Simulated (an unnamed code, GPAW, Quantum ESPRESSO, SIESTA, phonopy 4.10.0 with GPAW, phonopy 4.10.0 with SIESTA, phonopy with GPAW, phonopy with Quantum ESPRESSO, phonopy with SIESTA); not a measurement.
# AlP (F-43m): phonons from several programs, part 2 of 3

How far do programs and bases agree on the phonons of AlP (F-43m)?

Quantum ESPRESSO 7.5; DFT LDA, scalar-relativistic, plane waves, PseudoDojo norm-conserving pseudopotentials (first level; the others are named where they enter).

So far. Step 2 (A first look): A gap of 1.4 eV opens on this mesh, so the crystal is taken as an insulator; the start stands at -0.79 GPa. Step 5 (From forces to phonons, Quantum ESPRESSO LDA (own cell)): The lowest mode on the 2×2×2 mesh, acoustic ones at Γ apart, lies at 102 cm⁻¹.

The database entry behind the starting cell differs from later determinations by our own check (0.1 to 0.3 % short, probably kX units), so it need not match the best structure at ambient conditions.

## Step 7: Forces on displaced supercells, SIESTA LDA DZ (own cell)

Level of this step: DFT LDA, numerical atomic orbitals (DZ), PseudoDojo norm-conserving pseudopotentials converted to PSML (SIESTA).

The input, forces.py:

```python
import os
import numpy as np
from ase.io import read, write
from ase.units import Rydberg
from ase.calculators.siesta import Siesta
from ase.calculators.siesta.parameters import Species
from glob import glob

def calculator(label):
    return Siesta(label='siesta', directory=label, command='mpirun -n 4 siesta < PREFIX.fdf > PREFIX.out', xc='PW92', basis_set='DZ',
                  energy_shift=0.002 * Rydberg, mesh_cutoff=800 * Rydberg, spin='non-polarized', pseudo_path=os.path.abspath('pseudo'), symlink_pseudos=True,
                  species=[Species(symbol=e, basis_set='DZ', pseudopotential=e + '.psml') for e in ['Al', 'P']],
                  fdf_arguments={'kgrid.MonkhorstPack': ['4 0 0 0.0', '0 4 0 0.0', '0 0 4 0.0'], 'SCF.DM.Tolerance': 1e-6, 'MaxSCFIterations': 200, 'SCF.MustConverge': True,
                                 'ElectronicTemperature': '0.01 eV', 'SCF.Mixer.Weight': 0.2, 'SCF.Mixer.History': 8, 'Diag.ParallelOverK': True,
                                 'Grid.CellSampling': ['0.5 0.5 0.0', '0.5 0.0 0.5', '0.0 0.5 0.5']})

forces = []
for name in sorted(glob('POSCAR-*')):
    atoms = read(name, format='vasp')
    atoms.calc = calculator(name.replace('POSCAR', 'disp'))
    forces.append(atoms.get_forces())
    print(name, 'energy', round(atoms.get_potential_energy(), 6), 'eV  largest force', round(float(abs(forces[-1]).max()), 5), 'eV/A', flush=True)
np.save('forces.npy', np.array(forces))
```

The input, POSCAR:

```
Al P 
 1.0000000000000000
    -2.7614329999999998    0.0000000000000000    2.7614329999999998
     0.0000000000000000    2.7614330000000002    2.7614329999999994
    -2.7614329999999998    2.7614330000000002    0.0000000000000000
 Al  P  
   1   1
Direct
 -0.0000000000000000  0.0000000000000000 -0.0000000000000000
  0.2500000000000000  0.2500000000000000  0.2500000000000000
```

The input, displace.py:

```python
import phonopy
from phonopy.interface.calculator import read_crystal_structure, write_supercells_with_displacements

cell, info = read_crystal_structure('POSCAR', interface_mode='vasp')
ph = phonopy.Phonopy(cell, supercell_matrix=[2, 2, 2], primitive_matrix='P')
ph.generate_displacements(distance=0.03)
write_supercells_with_displacements('vasp', ph.supercell, ph.supercells_with_displacements)
ph.save('phonopy_disp.yaml')
print(len(ph.supercells_with_displacements), 'displaced supercells of', len(ph.supercell), 'atoms')
```

Launch:

```console
$ python displace.py
$ python forces.py
```

Log:

```text
POSCAR-001 energy -2030.263311 eV  largest force 0.24908 eV/A
POSCAR-002 energy -2030.263287 eV  largest force 0.25002 eV/A
```

Numbers from this step:

```
net force left over, by displaced cell : 1.30e-4, 1.00e-4 eV/Å
```

The largest force component is 0.25 eV/Å.

## Step 8: From forces to phonons, SIESTA LDA DZ (own cell)

The input, phonons.py:

```python
import numpy as np
import phonopy

ph = phonopy.load('phonopy_disp.yaml', produce_fc=False, is_nac=False)
f = np.load('forces.npy')
ph.forces = f - f.mean(axis=1, keepdims=True)
ph.produce_force_constants()
ph.symmetrize_force_constants()
ph.run_mesh([2, 2, 2], is_gamma_center=True)
for q, w, x in zip(ph.mesh.qpoints, ph.mesh.weights, ph.mesh.frequencies):
    print('q', np.round(q, 4), 'weight', w, 'THz', np.round(x, 3))
ph.run_mesh([15, 15, 15], is_gamma_center=True)
ph.run_thermal_properties(temperatures=[100, 300], cutoff_frequency=0.05)
for t, F, S, C in zip(*ph.thermal_properties.thermal_properties):
    print(f'T {t:.0f} K  F {F:.3f} kJ/mol  S {S:.3f} J/K/mol  Cv {C:.3f} J/K/mol')
```

Launch:

```console
$ python phonons.py
```

Log:

```text
q [0. 0. 0.] weight 1 THz [-0.     0.     0.    12.969 12.969 12.969]
q [-0.5  0.   0. ] weight 4 THz [ 3.56   3.56  10.248 12.206 12.716 12.716]
q [-0.5 -0.5  0. ] weight 3 THz [ 4.899  4.899 10.558 12.389 12.451 12.451]
T 100 K  F 10.757 kJ/mol  S 9.063 J/K/mol  Cv 16.094 J/K/mol
T 300 K  F 5.616 kJ/mol  S 41.180 J/K/mol  Cv 40.925 J/K/mol
```

Worked out from the results:

```yaml
mean_frequency: 307.9 cm⁻¹
debye_temperature_second_moment: 619 K
logarithmic_mean_frequency: 273.7 cm⁻¹
highest_optical_zone_centre_mode_no_lo_to_term: 432.6 cm⁻¹
lowest_optical_zone_centre_mode: 432.6 cm⁻¹
lowest_mode_on_the_q_mesh_acoustic_ones_at_the_zone_centre_apart: 118.8 cm⁻¹
zero_point_energy_per_atom: 57.27 meV
heat_capacity_at_300_k: 20.47 J/(mol atoms K)
vibrational_entropy_at_300_k: 20.60 J/(mol atoms K)
```

No LO-TO term; unit eigenvectors of the mass-weighted matrix. Modes at Γ, with each element's share of the kinetic energy:

| mode | frequency (cm⁻¹) | symmetry | Al % | P % |
| --- | --- | --- | --- | --- |
| 1 | 0.0 | T2 | 47 | 53 |
| 2 | 0.0 | T2 | 47 | 53 |
| 3 | 0.0 | T2 | 47 | 53 |
| 4 | 432.6 | T2 | 53 | 47 |
| 5 | 432.6 | T2 | 53 | 47 |
| 6 | 432.6 | T2 | 53 | 47 |

Frequencies (cm⁻¹) at each irreducible wavevector; negative means imaginary. Frequencies by wavevector:

| q (fractions) | star | mode 1 | mode 2 | mode 3 | mode 4 | mode 5 | mode 6 |
| --- | --- | --- | --- | --- | --- | --- | --- |
| 0 0 0 | 1 | 0 | 0 | 0 | 432.6 | 432.6 | 432.6 |
| -0.5 0 0 | 4 | 118.8 | 118.8 | 341.8 | 407.1 | 424.1 | 424.1 |
| -0.5 -0.5 0 | 3 | 163.4 | 163.4 | 352.2 | 413.3 | 415.3 | 415.3 |

Phonopy, no LO-TO term. The phonon branches at the labelled points (cm⁻¹):

| point | branch 1 | branch 2 | branch 3 | branch 4 | branch 5 | branch 6 |
| --- | --- | --- | --- | --- | --- | --- |
| Γ | 0 | 0 | 0 | 433 | 433 | 433 |
| halfway | 115 | 115 | 229 | 426 | 426 | 436 |
| X | 163 | 163 | 352 | 413 | 415 | 415 |
| halfway | 160 | 184 | 348 | 396 | 416 | 429 |
| U | 151 | 221 | 336 | 378 | 418 | 438 |
| jump to K | 151 | 221 | 336 | 378 | 418 | 438 |
| halfway | 91 | 148 | 237 | 424 | 427 | 433 |
| Γ | 0 | 0 | 0 | 433 | 433 | 433 |
| halfway | 83 | 83 | 218 | 429 | 429 | 433 |
| L | 119 | 119 | 342 | 407 | 424 | 424 |
| halfway | 140 | 194 | 329 | 387 | 422 | 437 |
| W | 185 | 212 | 336 | 368 | 421 | 438 |
| halfway | 174 | 187 | 344 | 386 | 419 | 432 |
| X | 163 | 163 | 352 | 413 | 415 | 415 |

The phonon branches as a text plot (rows in cm⁻¹):

```
    431 |**********   ******************************************
    413 |        ***************               ****   ***********
    395 |              **    *                     ****       **
    376 |                ****                          *******
    358 |            ***                                       **
    340 |          **   **                       *****   ******
    321 |         *       ***                   *     ***
    303 |                    *                 *
    284 |        *            *               *
    266 |       *              *
    248 |                                    *
    229 |      *          ***   *
    211 |                *   *   *          *          ******
    193 |     *         *     *            *          *   ** *
    174 |             **       *  *                  *  **  ****
    156 |    *    ********      *         *            *        *
    138 |       **        ***      *               ****
    119 |   *  *             **  *       *      *****
    101 |     *                *  *          ***
     83 |  * *                  **  *   *   *
     64 |   *                     **      **
     46 | **                       ****  *
     28 | *                         *** *
      9 |*                           ***
         Γ           X  U|K            Γ         L        W     X
```

Phonopy on the run's constants, 17x17x17 mesh, Gaussian sigma 3.4 cm-1. The phonon density of states by wavenumber; read off at these points; values in 1/cm⁻¹/cell:

| wavenumber (cm⁻¹) | Al | P |
| --- | --- | --- |
| -10.0 | 0 | 0 |
| 0.0 | 3.0e-5 | 3.6e-5 |
| 10.0 | 0 | 0 |
| 20.0 | 1.7e-4 | 1.9e-4 |
| 30.0 | 2.5e-4 | 2.9e-4 |
| 40.0 | 4.7e-4 | 5.4e-4 |
| 50.0 | 6.4e-4 | 7.3e-4 |
| 60.0 | 0.00121 | 0.00138 |
| 70.0 | 0.00143 | 0.00161 |
| 80.0 | 0.00216 | 0.00246 |
| 90.0 | 0.00302 | 0.00341 |
| 100.0 | 0.00367 | 0.00412 |
| 110.0 | 0.00572 | 0.00639 |
| 120.0 | 0.00852 | 0.00942 |
| 130.0 | 0.00956 | 0.0105 |
| 140.0 | 0.00984 | 0.0106 |
| 150.0 | 0.00940 | 0.0100 |
| 156.8 | 0.0107 | 0.0112 |
| 160.0 | 0.00993 | 0.0104 |
| 170.0 | 0.00754 | 0.00808 |
| 180.0 | 0.00592 | 0.00659 |
| 190.0 | 0.00427 | 0.00513 |
| 200.0 | 0.00488 | 0.00599 |
| 210.0 | 0.00557 | 0.00726 |
| 220.0 | 0.00406 | 0.00539 |
| 230.0 | 0.00165 | 0.00229 |
| 240.0 | 9.1e-4 | 0.00137 |
| 250.0 | 0.00122 | 0.00188 |
| 260.0 | 0.00129 | 0.00208 |
| 270.0 | 0.00106 | 0.00177 |
| 280.0 | 0.00185 | 0.00323 |
| 290.0 | 0.00204 | 0.00375 |
| 300.0 | 0.00276 | 0.00570 |
| 310.0 | 0.00293 | 0.00670 |
| 320.0 | 0.00381 | 0.0109 |
| 326.5 | 0.0049 | 0.0178 |
| 330.0 | 0.00402 | 0.0170 |
| 340.0 | 8.8e-4 | 0.00730 |
| 350.0 | 4.6e-5 | 0.00154 |
| 360.0 | 2.6e-5 | 1.8e-5 |
| 370.0 | 0.00306 | 3.9e-4 |
| 380.0 | 0.0109 | 0.00273 |
| 390.0 | 0.0123 | 0.00435 |
| 400.0 | 0.0128 | 0.00577 |
| 410.0 | 0.0123 | 0.00751 |
| 420.0 | 0.0465 | 0.0430 |
| 421.8 | 0.0543 | 0.0501 |
| 430.0 | 0.0569 | 0.0439 |
| 433.7 | 0.0586 | 0.0421 |
| 440.0 | 0.0237 | 0.0167 |
| 450.0 | 1.1e-4 | 7.9e-5 |
| 460.0 | 0 | 0 |

Harmonic thermodynamic functions per atom, summed by phonopy over a mesh off the zone centre; melting is ignored. Thermodynamic functions:

| T (K) | F_vib (meV/atom) | S (J/mol-atom/K) | C_V (J/mol-atom/K) |
| --- | --- | --- | --- |
| 0 | 57.27 | 0 | 0 |
| 50 | 57.13 | 1.045 | 2.673 |
| 100 | 55.73 | 4.542 | 8.051 |
| 200 | 46.63 | 13.04 | 16.57 |
| 300 | 29.07 | 20.6 | 20.47 |
| 400 | 4.41 | 26.77 | 22.24 |
| 500 | -26.03 | 31.84 | 23.15 |
| 600 | -61.3 | 36.11 | 23.68 |
| 700 | -100.7 | 39.78 | 24 |
| 800 | -143.6 | 43 | 24.22 |
| 900 | -189.7 | 45.87 | 24.37 |
| 1000 | -238.6 | 48.44 | 24.47 |

The highest mode goes from 442.4 cm⁻¹ in the first level to 440.5 cm⁻¹, in a cell 5.4 % larger.

## Step 9: The two compared: Quantum ESPRESSO LDA PseudoDojo 36 (own cell) and SIESTA LDA DZ (own cell)

Modes are matched by rank at each shared wavevector, so modes of unlike symmetry can be paired where their order differs.

Worked out from the results:

* root-mean-square difference: 11.85 cm⁻¹
* largest difference: 25.09 cm⁻¹
* root-mean-square difference on the path: 10.8 cm⁻¹
* largest difference on the path: 25.1 cm⁻¹

The 12 of 15 modes that differ most. Frequencies side by side:

| q (reciprocal lattice) | mode | Quantum ESPRESSO LDA PseudoDojo 36 (own cell) (cm⁻¹) | SIESTA LDA DZ (own cell) (cm⁻¹) |
| --- | --- | --- | --- |
| 0 0 0 | 4 | 441.3 | 432.6 |
| 0 0 0 | 5 | 441.3 | 432.6 |
| 0 0 0 | 6 | 441.3 | 432.6 |
| -0.5 0 0 | 1 | 102.5 | 118.8 |
| -0.5 0 0 | 2 | 102.5 | 118.8 |
| -0.5 0 0 | 3 | 336.5 | 341.8 |
| -0.5 0 0 | 4 | 403.1 | 407.1 |
| -0.5 0 0 | 5 | 428.6 | 424.1 |
| -0.5 0 0 | 6 | 428.6 | 424.1 |
| -0.5 -0.5 0 | 1 | 138.3 | 163.4 |
| -0.5 -0.5 0 | 2 | 138.3 | 163.4 |
| -0.5 -0.5 0 | 3 | 353.6 | 352.2 |

Lines: Quantum ESPRESSO LDA PseudoDojo 36 (own cell). The phonon branches at the labelled points (cm⁻¹):

| point | branch 1 | branch 2 | branch 3 | branch 4 | branch 5 | branch 6 |
| --- | --- | --- | --- | --- | --- | --- |
| Γ | 0 | 0 | 0 | 441 | 441 | 441 |
| halfway | 98 | 98 | 228 | 430 | 430 | 441 |
| X | 138 | 138 | 354 | 413 | 415 | 415 |
| halfway | 136 | 163 | 348 | 394 | 416 | 430 |
| U | 129 | 204 | 334 | 375 | 419 | 439 |
| K | 129 | 204 | 334 | 375 | 419 | 439 |
| halfway | 78 | 135 | 232 | 426 | 433 | 437 |
| Γ | 0 | 0 | 0 | 441 | 441 | 441 |
| halfway | 71 | 71 | 213 | 435 | 435 | 436 |
| L | 102 | 102 | 336 | 403 | 429 | 429 |
| halfway | 121 | 182 | 324 | 384 | 425 | 439 |
| W | 164 | 197 | 335 | 363 | 422 | 439 |
| halfway | 151 | 168 | 344 | 384 | 419 | 433 |
| X | 138 | 138 | 354 | 413 | 415 | 415 |

The same for SIESTA LDA DZ (own cell):

| point | branch 1 | branch 2 | branch 3 | branch 4 | branch 5 | branch 6 |
| --- | --- | --- | --- | --- | --- | --- |
| Γ | 0 | 0 | 0 | 433 | 433 | 433 |
| X | 163 | 163 | 352 | 413 | 415 | 415 |
| U | 151 | 221 | 336 | 378 | 418 | 438 |
| K | 151 | 221 | 336 | 378 | 418 | 438 |
| Γ | 0 | 0 | 0 | 433 | 433 | 433 |
| L | 119 | 119 | 342 | 407 | 424 | 424 |
| W | 185 | 212 | 336 | 368 | 421 | 438 |
| X | 163 | 163 | 352 | 413 | 415 | 415 |

The first set of phonon branches as a text plot (rows in cm⁻¹):

```
    433 |**********    *****************************************
    415 |        ************  *               **      **********
    396 |             **     **                  *****        **
    378 |               *****                         ***   **
    359 |            **                                  ***   **
    341 |          **  ***                       ****     *****
    323 |                 **                    *    *****
    304 |         *         **                 *
    286 |        *            *
    267 |       *                             *
    249 |                      *             *
    230 |      *                *
    212 |                 ***               *           *
    194 |     *          *   *   *                     * ****
    175 |               *     *   *        *         **      *
    157 |    *         *       *                         ******
    138 |          *******      *  *      *         *  **      **
    120 |   *    **       ***            *         * **
    101 |      **            **  *             ******
     83 |  *  *                ** * *   *    **
     65 |    *                   * *       **
     46 | * *                     *****  **
     28 |  *                        *** *
      9 |**                          ***
         Γ           X   K             Γ         L        W     X
```

Differences on the mesh leave out the acoustic modes at Γ and count each listed wavevector once.

The largest difference on the solved modes is 25.1 cm⁻¹, 5.7 % of the first level's highest frequency, between 138 and 163 cm⁻¹ as paired by rank.

## Step 10: Displaced cells, GPAW LDA dzp

Atomic orbitals (dzp) on a grid make a smaller and less complete basis than plane waves.

This step: DFT LDA, scalar-relativistic, numerical atomic orbitals (dzp), GPAW PAW setups (GPAW 26.7.0).

The input, forces.py:

```python
import os
import numpy as np
from ase.io import read, write
from gpaw import GPAW, FermiDirac
from glob import glob
from ase.parallel import parprint, world

def calculator(label):
    return GPAW(mode='lcao', basis='dzp', h=0.14, xc='LDA', kpts={'size': (4, 4, 4), 'gamma': True},
                occupations=FermiDirac(0.01), convergence={'density': 1e-7}, maxiter=200, txt=label + '.txt')

forces = []
for name in sorted(glob('POSCAR-*')):
    atoms = read(name, format='vasp')
    atoms.calc = calculator(name.replace('POSCAR', 'disp'))
    forces.append(atoms.get_forces())
    parprint(name, 'energy', round(atoms.get_potential_energy(), 6), 'eV  largest force', round(float(abs(forces[-1]).max()), 5), 'eV/A', flush=True)
if world.rank == 0:
    np.save('forces.npy', np.array(forces))
```

The input, POSCAR:

```
Al P 
 1.0000000000000000
    -2.7131200000000000    0.0000000000000000    2.7131200000000000
     0.0000000000000000    2.7131200000000000    2.7131200000000004
    -2.7131200000000000    2.7131200000000000    0.0000000000000000
 Al  P  
   1   1
Direct
 -0.0000000000000000  0.0000000000000000  0.0000000000000000
  0.2500000000000000  0.2500000000000000  0.2500000000000000
```

displace.py is that of step 7.

Launch:

```console
$ python displace.py
$ mpirun -n 4 gpaw python forces.py
```

Log:

```text
POSCAR-001 energy -89.20652 eV  largest force 0.25302 eV/A
POSCAR-002 energy -89.206261 eV  largest force 0.25963 eV/A
```

Worked out from the results:

- net force left over, by displaced cell: 0.00153, 0.00411 eV/Å

The largest force component is 0.26 eV/Å.

## Step 11: Force constants by phonopy, GPAW LDA dzp

phonons.py is that of step 8.

Launch:

```console
$ python phonons.py
```

Log:

```text
q [0. 0. 0.] weight 1 THz [-0.     0.     0.    13.563 13.563 13.563]
q [-0.5  0.   0. ] weight 4 THz [ 2.85   2.85  10.124 12.335 13.185 13.185]
q [-0.5 -0.5  0. ] weight 3 THz [ 3.872  3.872 10.777 12.526 12.772 12.772]
T 100 K  F 10.589 kJ/mol  S 11.243 J/K/mol  Cv 17.037 J/K/mol
T 300 K  F 4.971 kJ/mol  S 43.561 J/K/mol  Cv 40.793 J/K/mol
```

Worked out from the results:

```yaml
mean_frequency: 306.3 cm⁻¹
debye_temperature_second_moment: 627 K
logarithmic_mean_frequency: 261.4 cm⁻¹
highest_optical_zone_centre_mode_no_lo_to_term: 452.4 cm⁻¹
lowest_optical_zone_centre_mode: 452.4 cm⁻¹
lowest_mode_on_the_q_mesh_acoustic_ones_at_the_zone_centre_apart: 95.07 cm⁻¹
zero_point_energy_per_atom: 56.96 meV
heat_capacity_at_300_k: 20.4 J/(mol atoms K)
vibrational_entropy_at_300_k: 21.80 J/(mol atoms K)
```

No LO-TO term; unit eigenvectors of the mass-weighted matrix. Modes at Γ, with each element's share of the kinetic energy:

| mode | frequency (cm⁻¹) | symmetry | Al % | P % |
| --- | --- | --- | --- | --- |
| 1 | 0.0 | T2 | 47 | 53 |
| 2 | 0.0 | T2 | 47 | 53 |
| 3 | 0.0 | T2 | 47 | 53 |
| 4 | 452.4 | T2 | 53 | 47 |
| 5 | 452.4 | T2 | 53 | 47 |
| 6 | 452.4 | T2 | 53 | 47 |

(Part 2 of 3 ends here.)

[Host names and launcher messages were left out of these logs when they were recorded.]

[Logs are printed without paths, hosts, clocks, repeated set-up lines and the standing remarks that a program may print on its own settings, such as how far it seeks lower states.]

[Hosts, paths, dates, database ids (printed as entryN), source tags and the programs' standing remarks are cut or masked in the printed files.]
